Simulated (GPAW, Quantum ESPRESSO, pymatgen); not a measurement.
# Which functional reproduces the cell of HgSe?

A determination of HgSe (Inorganic Materials (USSR) (see: Izv.Akad.Nauk, Neorg.Mater.) 4 30 1968; from the Crystallography Open Database) has the symmetry F-43m by its coordinates and, in the standard setting, a = 6.0780 Å; the temperature isn't stated. The entry comes from a compilation or from a paper whose title names another subject. Of 2 other database entries left by a screen for date, conditions and known doubts (one for each paper, copies merged, outliers from papers on other subjects dropped), 2 agree within 0.3 % on the edges; their volumes differ by -0.3 to +0.3 %. The runs start from another database entry of the same phase, one of these (a = 6.0720 Å). The calculations give a static lattice, without the thermal and zero-point expansion that the measured cell holds, so a cell somewhat smaller than measured can be the better one. How near does each level of theory come, and at what cost?

Main program and level: Quantum ESPRESSO 7.5; plane-wave DFT, scalar-relativistic, without spin-orbit coupling; levels PBE, PBEsol, LDA, vdW-DF-cx, rev-vdW-DF2 and PBE-D3(BJ), program as each step says.

Report form: the programs' logs are mostly left out.

**1. Starting point**

Symmetry: F-43m, No. 216, cubic system. Conventional cell: a = 6.072 Å, b = 6.072 Å, c = 6.072 Å, α = 90.00°, β = 90.00°, γ = 90.00°. Nearest to Hg lie 4 Se at 2.63 Å. Se has 4 Hg at 2.63 Å nearest. Farther neighbours and most contacts between anions are not listed.

**2. PBE, the base run (Quantum ESPRESSO, GBRV 1.5 ultrasoft)**

The work starts with PBE at the base settings of this series. The cutoff is 544 eV.

Contents of pw.in:

```
&control
  calculation = 'vc-relax'
  pseudo_dir = './'
  outdir = './tmp'
  disk_io = 'none'
  tstress = .true.
  tprnfor = .true.
  forc_conv_thr = 3.89e-04
  etot_conv_thr = 1.0e-4
  nstep = 60
/
&system
  ibrav = 0
  nat = 2
  ntyp = 2
  ecutwfc = 40
  ecutrho = 240
  occupations = 'smearing'
  smearing = 'fd'
  degauss = 0.00367
/
&electrons
  conv_thr = 1.0e-08
  mixing_beta = 0.4
  electron_maxstep = 120
/
&ions
/
&cell
  press_conv_thr = 0.15
/
ATOMIC_SPECIES
  Hg 200.592 hg_pbe_v1.uspp.F.UPF
  Se 78.971 se_pbe_v1.uspp.F.UPF
CELL_PARAMETERS angstrom
  0.00000000 3.03600000 3.03600000
  3.03600000 0.00000000 3.03600000
  3.03600000 3.03600000 0.00000000
ATOMIC_POSITIONS crystal
  Hg 0.00000000 0.00000000 0.00000000
  Se 0.25000000 0.25000000 0.25000000
K_POINTS automatic
  8 8 8 0 0 0
```

On the command line:

```sh
$ OMP_NUM_THREADS=1 mpirun -n 4 pw.x -nk 4 -in pw.in > pw.x.log
```

Elapsed: 22 s, on 4 MPI ranks of Arm Neoverse V2, shared host; peak memory 0.38 GiB; 88 s of CPU time.

Step by step:

```csv
step,energy less that of the first step (eV),largest force (eV/Å),volume (Å³)
1,0.0000,0.0000,55.97
2,-0.0385,0.0000,57.42
3,-0.0655,0.0000,59.04
4,-0.0792,0.0000,61.17
5,-0.0794,0.0000,61.45
6,-0.0794,0.0000,61.47
7,-0.0802,0.0000,61.47
```

```csv
"conventional cell, symmetrised",before,after,change
a (Å),6.072,6.265,+3.2 %
b (Å),6.072,6.265,+3.2 %
c (Å),6.072,6.265,+3.2 %
volume (Å³/atom),27.98,30.74,+9.8 %
```

The relaxed structure:

```cif
data_structure
_symmetry_space_group_name_H-M 'P 1'
_symmetry_Int_Tables_number 1
_cell_length_a 4.4300
_cell_length_b 4.4300
_cell_length_c 4.4300
_cell_angle_alpha 60.000
_cell_angle_beta 60.000
_cell_angle_gamma 60.000
_cell_volume 61.47
loop_
_atom_site_label
_atom_site_type_symbol
_atom_site_fract_x
_atom_site_fract_y
_atom_site_fract_z
_atom_site_occupancy
Hg1 Hg 0.00000 0.00000 0.00000 1
Se2 Se 0.25000 0.25000 0.25000 1
```

Quantum ESPRESSO ends a cell relaxation with one calculation on a basis chosen anew, whose energy isn't comparable with those of the walk. The program keeps the symmetry of the start, so no distortion to lower symmetry was tested.

Conventional cell: a = 6.2649 Å (+3.08 %); volume 30.737 Å³ an atom.

PBE: volume error +9.5 %.

**3. PBEsol**

PBEsol weakens the gradient correction of PBE to suit densely packed solids, so it should fall between LDA and PBE.

Changes to pw.in since step 2:

```diff
@@ -32,4 +32,4 @@
 ATOMIC_SPECIES
-  Hg 200.592 hg_pbe_v1.uspp.F.UPF
-  Se 78.971 se_pbe_v1.uspp.F.UPF
+  Hg 200.592 hg_pbesol_v1.uspp.F.UPF
+  Se 78.971 se_pbesol_v1.uspp.F.UPF
 CELL_PARAMETERS angstrom
```

Wall time 19 s (4 MPI ranks); peak memory 0.38 GiB.

Conventional cell: a = 6.1388 Å (+1.00 %); volume 28.918 Å³ an atom.

PBEsol: volume error +3.0 %, against +9.5 % for PBE; the edges move by 2.01 % at most.

**4. LDA**

The local density approximation comes next; it usually gives cells that are too small.

Changes to pw.in since step 3:

```diff
@@ -32,4 +32,4 @@
 ATOMIC_SPECIES
-  Hg 200.592 hg_pbesol_v1.uspp.F.UPF
-  Se 78.971 se_pbesol_v1.uspp.F.UPF
+  Hg 200.592 hg_lda_v1.uspp.F.UPF
+  Se 78.971 se_lda_v1.uspp.F.UPF
 CELL_PARAMETERS angstrom
```

Run time: 12 s. Hardware: 4 MPI ranks; peak memory 0.37 GiB.

Conventional cell: a = 6.0704 Å (-0.13 %); volume 27.961 Å³ an atom.

LDA: volume error -0.4 %, against +9.5 % for PBE; the edges move by 3.11 % at most.

**5. vdW-DF-cx**

vdW-DF-cx is a nonlocal functional that holds dispersion in the density itself; it runs on the PBE potentials.

Changes to pw.in since step 4:

```diff
@@ -20,2 +20,3 @@
   degauss = 0.00367
+  input_dft = 'vdw-df-cx'
 /
@@ -32,4 +33,4 @@
 ATOMIC_SPECIES
-  Hg 200.592 hg_lda_v1.uspp.F.UPF
-  Se 78.971 se_lda_v1.uspp.F.UPF
+  Hg 200.592 hg_pbe_v1.uspp.F.UPF
+  Se 78.971 se_pbe_v1.uspp.F.UPF
 CELL_PARAMETERS angstrom
```

Elapsed: 40 s, on 4 MPI ranks; peak memory 0.56 GiB.

Conventional cell: a = 6.1664 Å (+1.46 %); volume 29.310 Å³ an atom.

vdW-DF-cx: volume error +4.4 %, against +9.5 % for PBE; the edges move by 1.57 % at most.

**6. PBE, fixed cell**

Holding the starting cell shows how hard the functional pushes on it.

Changes to pw.in since step 5:

```diff
@@ -1,3 +1,3 @@
 &control
-  calculation = 'vc-relax'
+  calculation = 'relax'
   pseudo_dir = './'
@@ -20,3 +20,2 @@
   degauss = 0.00367
-  input_dft = 'vdw-df-cx'
 /
@@ -28,5 +27,2 @@
 &ions
-/
-&cell
-  press_conv_thr = 0.15
 /
```

Run time: 4.7 s. Hardware: 4 MPI ranks; peak memory 0.35 GiB.

Fixed cell: the pressure is +5.0 GPa, so this level wants a larger cell.

**7. rev-vdW-DF2**

rev-vdW-DF2 pairs the second vdW-DF kernel with a softer exchange; it runs on the PBE potentials.

Changes to pw.in since step 6:

```diff
@@ -1,3 +1,3 @@
 &control
-  calculation = 'relax'
+  calculation = 'vc-relax'
   pseudo_dir = './'
@@ -20,2 +20,3 @@
   degauss = 0.00367
+  input_dft = 'vdw-df2-b86r'
 /
@@ -27,2 +28,5 @@
 &ions
+/
+&cell
+  press_conv_thr = 0.15
 /
```

Wall time 41 s (4 MPI ranks); peak memory 0.57 GiB.

Conventional cell: a = 6.2181 Å (+2.31 %); volume 30.053 Å³ an atom.

rev-vdW-DF2: volume error +7.1 %, against +9.5 % for PBE; the edges move by 0.75 % at most.

**8. PBE (QE, PseudoDojo)**

Quantum ESPRESSO runs PBE again with another set of potentials, PseudoDojo 0.4.1 norm-conserving, and a cutoff of 1143 eV that wasn't tested.

Changes to pw.in since step 7:

```diff
@@ -15,4 +15,4 @@
   ntyp = 2
-  ecutwfc = 40
-  ecutrho = 240
+  ecutwfc = 84
+  ecutrho = 336
   occupations = 'smearing'
@@ -20,3 +20,2 @@
   degauss = 0.00367
-  input_dft = 'vdw-df2-b86r'
 /
@@ -33,4 +32,4 @@
 ATOMIC_SPECIES
-  Hg 200.592 hg_pbe_v1.uspp.F.UPF
-  Se 78.971 se_pbe_v1.uspp.F.UPF
+  Hg 200.592 Hg.upf
+  Se 78.971 Se.upf
 CELL_PARAMETERS angstrom
```

Elapsed: 57 s, on 4 MPI ranks; peak memory 0.42 GiB.

Conventional cell: a = 6.2497 Å (+2.82 %); volume 30.513 Å³ an atom.

The last calculation, on a fresh basis, leaves +0.14 GPa. That residue limits the comparison, and a cutoff test may show a larger error.

PBE (QE, PseudoDojo): volume error +8.7 %, against +9.5 % for PBE; the edges move by 0.24 % at most; the session doesn't test why.

**9. PBE-D3(BJ)**

Semilocal functionals miss long-range dispersion, so an attractive term is added, which should shrink the cell.

Changes to pw.in since step 8:

```diff
@@ -15,4 +15,4 @@
   ntyp = 2
-  ecutwfc = 84
-  ecutrho = 336
+  ecutwfc = 40
+  ecutrho = 240
   occupations = 'smearing'
@@ -20,2 +20,5 @@
   degauss = 0.00367
+  vdw_corr = 'dft-d3'
+  dftd3_version = 4
+  dftd3_threebody = .false.
 /
@@ -32,4 +35,4 @@
 ATOMIC_SPECIES
-  Hg 200.592 Hg.upf
-  Se 78.971 Se.upf
+  Hg 200.592 hg_pbe_v1.uspp.F.UPF
+  Se 78.971 se_pbe_v1.uspp.F.UPF
 CELL_PARAMETERS angstrom
```

Run time: 19 s. Hardware: 4 MPI ranks; peak memory 0.41 GiB.

Conventional cell: a = 6.1778 Å (+1.64 %); volume 29.472 Å³ an atom.

PBE-D3(BJ): volume error +5.0 %, against +9.5 % for PBE; the edges move by 1.39 % at most.

**10. Side by side**

```csv
run,Δa (%),ΔV (%),wall time
PBE,+3.08,+9.5,22 s
PBEsol,+1.00,+3.0,19 s
LDA,-0.13,-0.4,12 s
vdW-DF-cx,+1.46,+4.4,40 s
rev-vdW-DF2,+2.31,+7.1,41 s
"PBE (QE, PseudoDojo)",+2.82,+8.7,57 s
PBE-D3(BJ),+1.64,+5.0,19 s
```

Quantum ESPRESSO times are on 4 MPI ranks of Arm Neoverse V2, shared host.

**11. Outcome**

```json
{
 "measured volume": "28.067 Å³ an atom",
 "range over the levels shown, base settings": "-0.4 to +9.5 %",
 "a, LDA": "6.0704 Å (measured 6.0780 Å)"
}
```

In words: Among the levels shown here at base settings, second runs of a level in another program or with other potentials apart, nearest the measured volume is LDA (-0.4 %) and furthest PBE (+9.5 %). Thermal and zero-point motion add to the measured volume, from a few tenths of a percent in stiff or open networks to a few percent in soft salts, soft metals and crystals of the lightest elements, and a static lattice lacks it, so the fair target lies somewhat below the measured value, by an amount that wasn't calculated. The other entries differ from the reference by up to 0.3 % in volume. The order among levels that lie close together is therefore not settled, and convergence was looked at for the base level at most. LDA and PBE bracket the measured volume, as they mostly do. Dispersion changes the volume by -4.5 points in PBE-D3(BJ). PBE (QE, PseudoDojo) lands -0.8 points from the PBE run with GBRV potentials; the session doesn't test why. No run shown here has spin-orbit coupling, which can matter for elements this heavy. Among the Quantum ESPRESSO levels shown, wall times run from 12 s (LDA) to 41 s (rev-vdW-DF2); they depend on the number of relaxation steps and on a shared host as well as on the functional. The series held 11 more runs that this account leaves out, of which 2 used unsound settings on purpose. Further levels at base settings are among them, so «nearest», «furthest» and the ranges hold for the levels shown alone.

[Logs are printed without paths, hosts, clocks, repeated set-up lines and the standing remarks that a program may print on its own settings, such as how far it seeks lower states.]

[Hosts, paths, dates, database ids (printed as entryN), source tags and the programs' standing remarks are cut or masked in the printed files.]

[Quantum ESPRESSO's closing line is left out.]
